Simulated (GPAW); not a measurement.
# HoBiTe3 monolayer: moments or none

Wanted: the moments of HoBiTe3 monolayer and the energy gained by spin polarisation.

Calculated with GPAW 26.7.0; PBE; plane waves with GPAW's PAW setups, scalar-relativistic.

## (1) Starting point

The cell holds 5 atoms: 1 Ho, 3 Te and 1 Bi. Cell: a = 4.397 Å, b = 4.397 Å, c = 22.445 Å, α = 90.0°, β = 90.0°, γ = 120.0°. It derives from HoBiTe3. one layer cut from the bulk crystal, unrelaxed, 15 A of vacuum. Vacuum lies along c.

## (2) Start 1: ferro +

Parallel moments need no larger cell; this start tests for a ferromagnetic state only.

order1.py reads:

```python
import json
import numpy as np
from ase import Atoms
from ase.parallel import paropen, parprint
from gpaw import GPAW

atoms = Atoms(['Ho', 'Te', 'Te', 'Bi', 'Te'],
    cell=[[4.39743, 0.0, 0.0],
         [-2.198715, 3.808286, 0.0],
         [0.0, 0.0, 22.445154]],
    scaled_positions=[[0.0, 0.0, 0.405792],
         [0.666667, 0.333333, 0.334148],
         [0.333333, 0.666667, 0.491798],
         [0.666667, 0.333333, 0.589954],
         [0.0, 0.0, 0.665852]],
    pbc=True,
    magmoms=[4.0, 0.0, 0.0, 0.0, 0.0])
atoms.calc = GPAW(mode={'name': 'pw', 'ecut': 700},
    xc='PBE',
    kpts={'size': (6, 6, 1), 'gamma': True},
    occupations={'name': 'fermi-dirac', 'width': 0.05},
    convergence={'density': 1e-05, 'energy': 1e-05},
    maxiter=200,
    symmetry={'tolerance': 1e-4},
    txt='order1.txt')
e = atoms.get_potential_energy(force_consistent=True)
res = {'free_energy': e, 'energy_sigma0': atoms.get_potential_energy(), 'fermi_energy': atoms.calc.get_fermi_level()}
res['moments'] = atoms.get_magnetic_moments().tolist()
res['total'] = atoms.get_magnetic_moment()
parprint('site moments (muB):', np.round(res['moments'], 3))
parprint(f"total moment: {res['total']:.3f} muB")
parprint(f'free energy: {e:.6f} eV')
atoms.calc.write('order1.gpw')
with paropen('results.json', 'w') as f:
    json.dump(res, f)
```

Run with:

```console
$ OMP_NUM_THREADS=1 mpirun -n 4 gpaw python order1.py > order1.log
```

Numbers of over 12 decimals in the logs are rounded to 6 here.

The program printed:

```text
site moments (muB): [3.617 0.08  0.021 0.005 0.012]
total moment: 3.961 muB
free energy: -21.667162 eV

--- order1.txt ---
Input parameters:
  mode=PW(ecut=700),
  convergence={'density': 1e-05, 'energy': 1e-05},
  kpts=MonkhorstPack(size=(6, 6, 1), gamma=True),
  maxiter=200,
  occupations=Occupations(name='fermi-dirac', width=0.05),
  symmetry=Symmetry(tolerance=0.0001),
  xc=XC(name='PBE')

Diagonalizing LCAO Hamiltonian
Converting LCAO to pw mode

       Te

             Bi
         Te

       Ho

             Te

Atoms  # Å, Bohr magnetons
|   | symbol |         x |        y |         z |    initial magnetic moments |
|---|--------|-----------|----------|-----------|-----------------------------|
| 0 |     Ho |  0.000000 | 0.000000 |  9.108064 | ( 0.0000,  0.0000,  4.0000) |
| 1 |     Te |  2.198717 | 1.269427 |  7.500003 | ( 0.0000,  0.0000,  0.0000) |
| 2 |     Te | -0.000002 | 2.538859 | 11.038482 | ( 0.0000,  0.0000,  0.0000) |
| 3 |     Bi |  2.198717 | 1.269427 | 13.241608 | ( 0.0000,  0.0000,  0.0000) |
| 4 |     Te |  0.000000 | 0.000000 | 14.945151 | ( 0.0000,  0.0000,  0.0000) |

Unit cell  # Å
| periodic |         x |        y |         z |   lengths |     angles |
|----------|-----------|----------|-----------|-----------|------------|
|      yes |  4.397430 | 0.000000 |  0.000000 |  4.397430 |  90.000000 |
|      yes | -2.198715 | 3.808286 |  0.000000 |  4.397430 |  90.000000 |
|      yes |  0.000000 | 0.000000 | 22.445154 | 22.445154 | 120.000001 |

Number of symmetries: 6

BZ-sampling:
  Number of BZ points: 36
  Number of IBZ points: 7

  Monkhorst-Pack size: [6, 6, 1]
  Monkhorst-Pack shift: [0.083333, 0.083333, 0.0]

K-points  # in reciprocal-cell coordinates
|   |                                coordinates |     weight |
|---|--------------------------------------------|------------|
| 0 | (  0.00000000,   0.00000000,   0.00000000) | 0.02777778 |
| 1 | (  0.16666667,   0.00000000,   0.00000000) | 0.16666667 |
| 2 | (  0.33333333,  -0.16666667,   0.00000000) | 0.16666667 |
| 3 | (  0.33333333,   0.00000000,   0.00000000) | 0.16666667 |
| 4 | (  0.33333333,   0.33333333,   0.00000000) | 0.05555556 |
| 5 | (  0.50000000,   0.33333333,   0.00000000) | 0.33333333 |
| 6 | (  0.50000000,   0.50000000,   0.00000000) | 0.08333333 |

Plane wave coefficients: 15985
Cutoff: 700.0 eV

Spin-components: 2 (collinear spins)
Bands:           39
Projectors:      29
Spin-degeneracy: 1
Datatype:        complex128

Parallelization:
  kpt:    4
  domain: 1
  band:   1

Density:
  Valence electrons: 54.0
  Components: 2
  Grid points: [ 27  27 140]
  Charge: 0.0  # |e|

Potential:
  Grid points: [ 27  27 140]

species:
  Ho:
    name:    Holmium
    Z:       67.0
    valence: 21
    core:    46
    charge:  0.0  # [|e|]
    compensation charges:
      type: gauss
      rc: 0.35  # [Å]
      lmax: 2
    cutoffs:
      filter: 1.17  # [Å]
      core: 1.75  # [Å]
    projectors
    | kind |    occ | energy [eV] | rcut [Å] |
    |------|--------|-------------|----------|
    |   5s |  2.000 |     -50.378 |    1.164 |
    |   6s |  2.000 |      -3.789 |    1.164 |
    |   5p |  6.000 |     -25.868 |    1.164 |
    |   6p |  0.000 |      -1.147 |    1.164 |
    |   5d |  0.000 |      -1.042 |    1.164 |
    |   4f | 11.000 |      -3.138 |    1.164 |
    |    d |        |      26.169 |    1.164 |
    |    f |        |      24.074 |    1.164 |

    Using partial waves for Ho as LCAO basis

  Te:
    name:    Tellurium
    Z:       52.0
    valence: 6
    core:    46
    charge:  0.0  # [|e|]
    compensation charges:
      type: gauss
      rc: 0.36  # [Å]
      lmax: 2
    cutoffs:
      filter: 2.09  # [Å]
      core: 3.17  # [Å]
    projectors
    | kind |    occ | energy [eV] | rcut [Å] |
    |------|--------|-------------|----------|
    |   5s |  2.000 |     -15.089 |    1.180 |
    |   5p |  4.000 |      -5.955 |    1.196 |
    |    s |        |      12.123 |    1.180 |
    |    p |        |      21.256 |    1.196 |
    |    d |        |       0.000 |    1.238 |

    Using partial waves for Te as LCAO basis

  Bi:
    name:    Bismuth
    Z:       83.0
    valence: 15
    core:    68
    charge:  0.0  # [|e|]
    compensation charges:
      type: gauss
      rc: 0.38  # [Å]
      lmax: 2
    cutoffs:
      filter: 2.23  # [Å]
      core: 2.33  # [Å]
    projectors
    | kind |    occ | energy [eV] | rcut [Å] |
    |------|--------|-------------|----------|
    |   6s |  2.000 |     -14.385 |    1.286 |
    |   6p |  3.000 |      -4.580 |    1.275 |
    |   5d | 10.000 |     -27.119 |    1.349 |
    |    s |        |      12.827 |    1.286 |
    |    p |        |      22.631 |    1.275 |
    |    d |        |       0.093 |    1.349 |

    Using partial waves for Bi as LCAO basis

Reference energy: -1482527.392766  # eV

eigensolver:
  PPCG
  Converge bands: occupied
  niter=2

density mixing:
  MSR1-Mixer
  Pratt-step length: 0.05
  Maximum mixing coefficient: 0.75
  Old densities: 10
  SVD Regularization: 0.005
  Good broyden scale: 1.0
  Trust region scale: 1.0
  Backstep threshold: 4.0
  History deletion threshold: 6.0
  Fourier metric: weight=20.0, sigma=0.015

occupation numbers:
  Fermi-Dirac:
    width: 0.0500  # eV

poisson solver:
  ecut: 5600.0  # eV

xc functional:
  name: PBE with 2 nearest neighbor stencil

convergence criteria:
- Maximum integral of absolute [dens]ity change: 1e-05 electrons / valence electron
- Maximum [total energy] change in last 3 cyles: 1e-05 eV / valence electron
- Maximum integral of absolute [eigenst]ate change: 4e-08 eV^2 / valence electron
maximum number of iterations: 200

SCF iterations
|iter     |      energy | eigst |  dens |  magmom |
|---------|-------------|-------|-------|---------|
|iter:   1|       0s |  -61.626883 | -0.03 |       |  +3.8231|
|iter:   2|       5s |  -24.938394 | -0.76 | -0.54 |  +3.6602|
|iter:   3|       9s |  -22.128149 | -1.30 | -0.95 |  +3.6640|
|iter:   4|      14s |  -22.668853 | -1.30 | -1.08 |  +3.6019|
|iter:   5|      18s |  -21.723696 | -1.71 | -0.96 |  +3.6524|
|iter:   6|      23s |  -21.762997 | -2.29 | -1.23 |  +3.6794|
|iter:   7|      27s |  -21.591731 | -2.93 | -1.26 |  +3.7238|
|iter:   8|      32s |  -21.591611 | -2.81 | -1.46 |  +3.8027|
|iter:   9|      36s |  -21.574532 | -3.05 | -1.58 |  +3.8337|
|iter:  10|      41s |  -21.597323 | -3.36 | -1.86 |  +3.8698|
|iter:  11|      45s |  -21.573714 | -4.28 | -1.84 |  +3.8731|
|iter:  12|      50s |  -21.568925 | -4.27 | -2.21 |  +3.8959|
|iter:  13|      54s |  -21.569549 | -4.91 | -2.52 |  +3.9125|
|iter:  14|      58s |  -21.570313 | -5.08 | -2.67 |  +3.9356|
|iter:  15|      63s |  -21.570841 | -5.51 | -2.98 |  +3.9471|
|iter:  16|      67s |  -21.571159 | -5.79 | -3.24 |  +3.9550|
|iter:  17|      72s |  -21.571456 | -6.17 | -3.50 |  +3.9604|
|iter:  18|      76s |  -21.571599c| -6.63 | -3.93 |  +3.9617|
|iter:  19|      81s |  -21.571666c| -7.25 | -4.15 |  +3.9618|
|iter:  20|      85s |  -21.571700c| -7.69c| -4.43 |  +3.9613|
|iter:  21|      89s |  -21.571717c| -7.94c| -4.83 |  +3.9611|
|iter:  22|      91s |  -21.571720c| -7.97c| -4.87 |  +3.9610|
|iter:  23|      94s |  -21.571722c| -8.44c| -5.07c|  +3.9610|

Converged in 23 steps
Energy contributions relative to reference atoms: (reference = -1482527.392766)

Energy contributions:
  Kinetic:         -14.714075
  Coulomb:           8.562768
  Zero:              0.100092
  External:          0.000000
  Xc:              -15.425067
  Entropy:          -0.190881
  Spinorbit:         0.000000
  ----------------------------
  Free energy:     -21.667162
  Extrapolated:    -21.571722

dipole moment: (-18.330539, -37.010998, 0.200584)  # |e|*Ang

Total magnetic moment: (0.000000, 0.000000, 3.961050)

Local magnetic moments
|        x |        y |        z |
|----------|----------|----------|
| 0.000000 | 0.000000 | 3.617218 |  # Ho   0
| 0.000000 | 0.000000 | 0.080041 |  # Te   1
| 0.000000 | 0.000000 | 0.020509 |  # Te   2
| 0.000000 | 0.000000 | 0.005448 |  # Bi   3
| 0.000000 | 0.000000 | 0.011721 |  # Te   4

Fermi level: -0.338
Eigenvalues  # (at kpt = [0.000, 0.000, 0.000])
| band index |      eig [eV] | occ [0-1] |      eig [eV] | occ [0-1] |
|------------|---------------|-----------|---------------|-----------|
|          0 |       -48.274 |     1.000 |       -46.685 |     1.000 |
|        ... |               |           |               |           |
|         19 |        -3.097 |     1.000 |        -1.214 |     1.000 |
|         20 |        -2.876 |     1.000 |        -0.775 |     1.000 |
|         21 |        -2.034 |     1.000 |        -0.775 |     1.000 |
|         22 |        -2.034 |     1.000 |        -0.404 |     0.791 |
|         23 |        -1.814 |     1.000 |        -0.359 |     0.603 |
|         24 |        -1.613 |     1.000 |        -0.359 |     0.602 |
|         25 |        -1.613 |     1.000 |        -0.332 |     0.472 |
|         26 |        -1.069 |     1.000 |        -0.189 |     0.048 |
|         27 |        -0.374 |     0.674 |         0.118 |     0.000 |
|         28 |        -0.374 |     0.674 |         0.118 |     0.000 |
|         29 |         0.643 |     0.000 |         0.711 |     0.000 |
|         30 |         0.985 |     0.000 |         1.047 |     0.000 |
|         31 |         0.985 |     0.000 |         1.047 |     0.000 |
|         32 |         2.688 |     0.000 |         2.938 |     0.000 |
|         33 |         2.688 |     0.000 |         2.959 |     0.000 |
|         34 |         2.714 |     0.000 |         2.960 |     0.000 |
|        ... |               |           |               |           |
|         38 |         4.844 |     0.000 |         5.137 |     0.000 |

No gap
No difference between direct/indirect transitions
```

The job ended after 1.7 min (4 MPI ranks of Arm Neoverse V2, shared host; peak memory 1.9 GiB).

Spin moment in the augmentation sphere by atom:

```tsv
atom	spin moment in the augmentation sphere (μB)
Ho1	3.62
Te2	0.08
Te3	0.02
Bi4	0.01
Te5	0.01
```

Numbers from this step:

* magnetization: 3.961 μB
* final state: ferromagnetic

After 23 cycles the largest moment stands at 3.62 μB.

## (3) Order 2, typed as no spin polarisation

This run holds no moments, which gives a state to set the others against.

nospin.py is the script of step 2 with these lines changed:

```diff
@@ -15,4 +15,3 @@
          [0.0, 0.0, 0.665852]],
-    pbc=True,
-    magmoms=[4.0, 0.0, 0.0, 0.0, 0.0])
+    pbc=True)
 atoms.calc = GPAW(mode={'name': 'pw', 'ecut': 700},
@@ -24,11 +23,7 @@
     symmetry={'tolerance': 1e-4},
-    txt='order1.txt')
+    txt='nospin.txt')
 e = atoms.get_potential_energy(force_consistent=True)
 res = {'free_energy': e, 'energy_sigma0': atoms.get_potential_energy(), 'fermi_energy': atoms.calc.get_fermi_level()}
-res['moments'] = atoms.get_magnetic_moments().tolist()
-res['total'] = atoms.get_magnetic_moment()
-parprint('site moments (muB):', np.round(res['moments'], 3))
-parprint(f"total moment: {res['total']:.3f} muB")
 parprint(f'free energy: {e:.6f} eV')
-atoms.calc.write('order1.gpw')
+atoms.calc.write('nospin.gpw')
 with paropen('results.json', 'w') as f:
```

Run with:

```console
$ OMP_NUM_THREADS=1 mpirun -n 4 gpaw python nospin.py > nospin.log
```

The program printed:

```text
free energy: -19.577105 eV

--- nospin.txt ---
Input parameters:
  mode=PW(ecut=700),
  convergence={'density': 1e-05, 'energy': 1e-05},
  kpts=MonkhorstPack(size=(6, 6, 1), gamma=True),
  maxiter=200,
  occupations=Occupations(name='fermi-dirac', width=0.05),
  symmetry=Symmetry(tolerance=0.0001),
  xc=XC(name='PBE')

Diagonalizing LCAO Hamiltonian
Converting LCAO to pw mode

       Te

             Bi
         Te

       Ho

             Te

Atoms  # Å, Bohr magnetons
|   | symbol |         x |        y |         z |    initial magnetic moments |
|---|--------|-----------|----------|-----------|-----------------------------|
| 0 |     Ho |  0.000000 | 0.000000 |  9.108064 | ( 0.0000,  0.0000,  0.0000) |
| 1 |     Te |  2.198717 | 1.269427 |  7.500003 | ( 0.0000,  0.0000,  0.0000) |
| 2 |     Te | -0.000002 | 2.538859 | 11.038482 | ( 0.0000,  0.0000,  0.0000) |
| 3 |     Bi |  2.198717 | 1.269427 | 13.241608 | ( 0.0000,  0.0000,  0.0000) |
| 4 |     Te |  0.000000 | 0.000000 | 14.945151 | ( 0.0000,  0.0000,  0.0000) |

Unit cell  # Å
| periodic |         x |        y |         z |   lengths |     angles |
|----------|-----------|----------|-----------|-----------|------------|
|      yes |  4.397430 | 0.000000 |  0.000000 |  4.397430 |  90.000000 |
|      yes | -2.198715 | 3.808286 |  0.000000 |  4.397430 |  90.000000 |
|      yes |  0.000000 | 0.000000 | 22.445154 | 22.445154 | 120.000001 |

Number of symmetries: 6

BZ-sampling:
  Number of BZ points: 36
  Number of IBZ points: 7

  Monkhorst-Pack size: [6, 6, 1]
  Monkhorst-Pack shift: [0.083333, 0.083333, 0.0]

Plane wave coefficients: 15985
Cutoff: 700.0 eV

Spin-components: 1 (collinear spins)
Bands:           37
Projectors:      29
Spin-degeneracy: 2
Datatype:        complex128

Parallelization:
  kpt:    4
  domain: 1
  band:   1

Density:
  Valence electrons: 54.0
  Components: 1
  Grid points: [ 27  27 140]
  Charge: 0.0  # |e|

Potential:
  Grid points: [ 27  27 140]

[... setups left out ...]
Reference energy: -1482527.392766  # eV

eigensolver:
  PPCG
  Converge bands: occupied
  niter=2

density mixing:
  MSR1-Mixer
  Pratt-step length: 0.05
  Maximum mixing coefficient: 0.75
  Old densities: 10
  SVD Regularization: 0.005
  Good broyden scale: 1.0
  Trust region scale: 1.0
  Backstep threshold: 4.0
  History deletion threshold: 6.0
  Fourier metric: weight=20.0, sigma=0.015

occupation numbers:
  Fermi-Dirac:
    width: 0.0500  # eV

poisson solver:
  ecut: 5600.0  # eV

xc functional:
  name: PBE with 2 nearest neighbor stencil

convergence criteria:
- Maximum integral of absolute [dens]ity change: 1e-05 electrons / valence electron
- Maximum [total energy] change in last 3 cyles: 1e-05 eV / valence electron
- Maximum integral of absolute [eigenst]ate change: 4e-08 eV^2 / valence electron
maximum number of iterations: 200

SCF iterations
|iter     |      energy | eigst |  dens |
|---------|-------------|-------|-------|
|iter:   1|       0s |  -23.703490 | +0.07 |       |
|iter:   2|       2s |  -21.189048 | -0.62 | -0.95 |
|iter:   3|       4s |  -20.547909 | -1.75 | -1.04 |
|iter:   4|       6s |  -19.617171 | -1.78 | -1.22 |
|iter:   5|       9s |  -20.484177 | -1.68 | -1.37 |
|iter:   6|      11s |  -19.645204 | -1.67 | -1.02 |
|iter:   7|      13s |  -19.722798 | -2.10 | -1.38 |
|iter:   8|      15s |  -19.828565 | -3.32 | -1.46 |
|iter:   9|      17s |  -19.955197 | -2.94 | -1.48 |
|iter:  10|      19s |  -19.667882 | -3.00 | -1.43 |
|iter:  11|      22s |  -19.512749 | -3.01 | -1.68 |
|iter:  12|      24s |  -19.455386 | -3.39 | -1.84 |
|iter:  13|      26s |  -19.455453 | -2.92 | -2.04 |
|iter:  14|      28s |  -19.448498 | -3.92 | -2.06 |
|iter:  15|      30s |  -19.430363 | -3.96 | -2.20 |
|iter:  16|      33s |  -19.428736 | -4.48 | -2.70 |
|iter:  17|      35s |  -19.430446 | -4.89 | -2.80 |
|iter:  18|      37s |  -19.429792 | -5.69 | -3.23 |
|iter:  19|      39s |  -19.430018 | -6.74 | -3.70 |
|iter:  20|      41s |  -19.430012c| -7.32 | -4.39 |
|iter:  21|      44s |  -19.429986c| -8.15c| -4.36 |
|iter:  22|      45s |  -19.429986c| -7.59c| -4.42 |
|iter:  23|      46s |  -19.429980c| -8.15c| -4.93 |
|iter:  24|      47s |  -19.429981c| -8.44c| -5.28c|

Converged in 24 steps
Energy contributions relative to reference atoms: (reference = -1482527.392766)

Energy contributions:
  Kinetic:          -3.616435
  Coulomb:          -0.630316
  Zero:             -0.262657
  External:          0.000000
  Xc:              -14.773448
  Entropy:          -0.294249
  Spinorbit:         0.000000
  ----------------------------
  Free energy:     -19.577105
  Extrapolated:    -19.429981

dipole moment: (-18.235444, -36.878783, 0.191222)  # |e|*Ang

Fermi level: -0.345
Eigenvalues  # (at kpt = [0.000, 0.000, 0.000])
| band index |      eig [eV] | occ [0-2] |
|------------|---------------|-----------|
|          0 |       -46.560 |     2.000 |
|        ... |               |           |
|         18 |        -1.528 |     2.000 |
|         19 |        -1.272 |     2.000 |
|         20 |        -0.875 |     2.000 |
|         21 |        -0.875 |     2.000 |
|         22 |        -0.435 |     1.716 |
|         23 |        -0.435 |     1.716 |
|         24 |        -0.434 |     1.714 |
|         25 |        -0.418 |     1.628 |
|         26 |        -0.312 |     0.684 |
|         27 |         0.010 |     0.002 |
|         28 |         0.010 |     0.002 |
|         29 |         0.687 |     0.000 |
|         30 |         1.024 |     0.000 |
|         31 |         1.024 |     0.000 |
|         32 |         3.049 |     0.000 |
|         33 |         3.112 |     0.000 |
|        ... |               |           |
|         36 |         4.332 |     0.000 |

No gap
No difference between direct/indirect transitions
```

The job ended after 52 s (4 MPI ranks; peak memory 1.6 GiB).

Read from the output:

- final state: non-magnetic (no spin polarisation)

It lies 2090 meV a seeded atom over the first start.

## (4) The states side by side

These are free energies at a smearing of 0.05 eV, so its entropy term is in the differences. They are divided by the number of seeded atoms, so that cells of unlike size compare.

Orders:

```tsv
start	final state	typed order kept	energy over the lowest (meV a seeded atom)	largest site moment (μB)	net moment (μB a primitive cell)	mesh matched	CPU time (s)
ferro +	ferromagnetic	yes	0	3.617	3.961	yes	407.7
no spin polarisation	non-magnetic	-	2090	0	0	yes	209
```

## (5) What came out

```json
{"lower run": "with moments", "largest site moment": "3.62 μB", "energy gained by spin polarisation": "2090 meV a seeded atom"}
```

What this shows: The crystal holds moments, up to 3.62 μB, and gains 2090 meV a seeded atom by them. No antiferromagnetic order was tried, so the session says nothing on how the moments order. Open f shells have many stationary orbital fillings, so the state need not be the lowest, and spin-only moments miss the orbital part. Without a U the functional spreads the 4f electrons too much, so the state and its energies are unreliable.

[Logs and program files are shortened in this print: banners, set-up blocks, solver, clock and traceback lines can be left out without a mark of their own.]

[Logs are printed without paths, hosts, clocks, repeated set-up lines and the standing remarks that a program may print on its own settings, such as how far it seeks lower states.]

[Hosts, paths, dates, database ids (printed as entryN), source tags and the programs' standing remarks are cut or masked in the printed files.]

[Where a cell is said to come from a database of computed structures, the database is the Materials Project.]
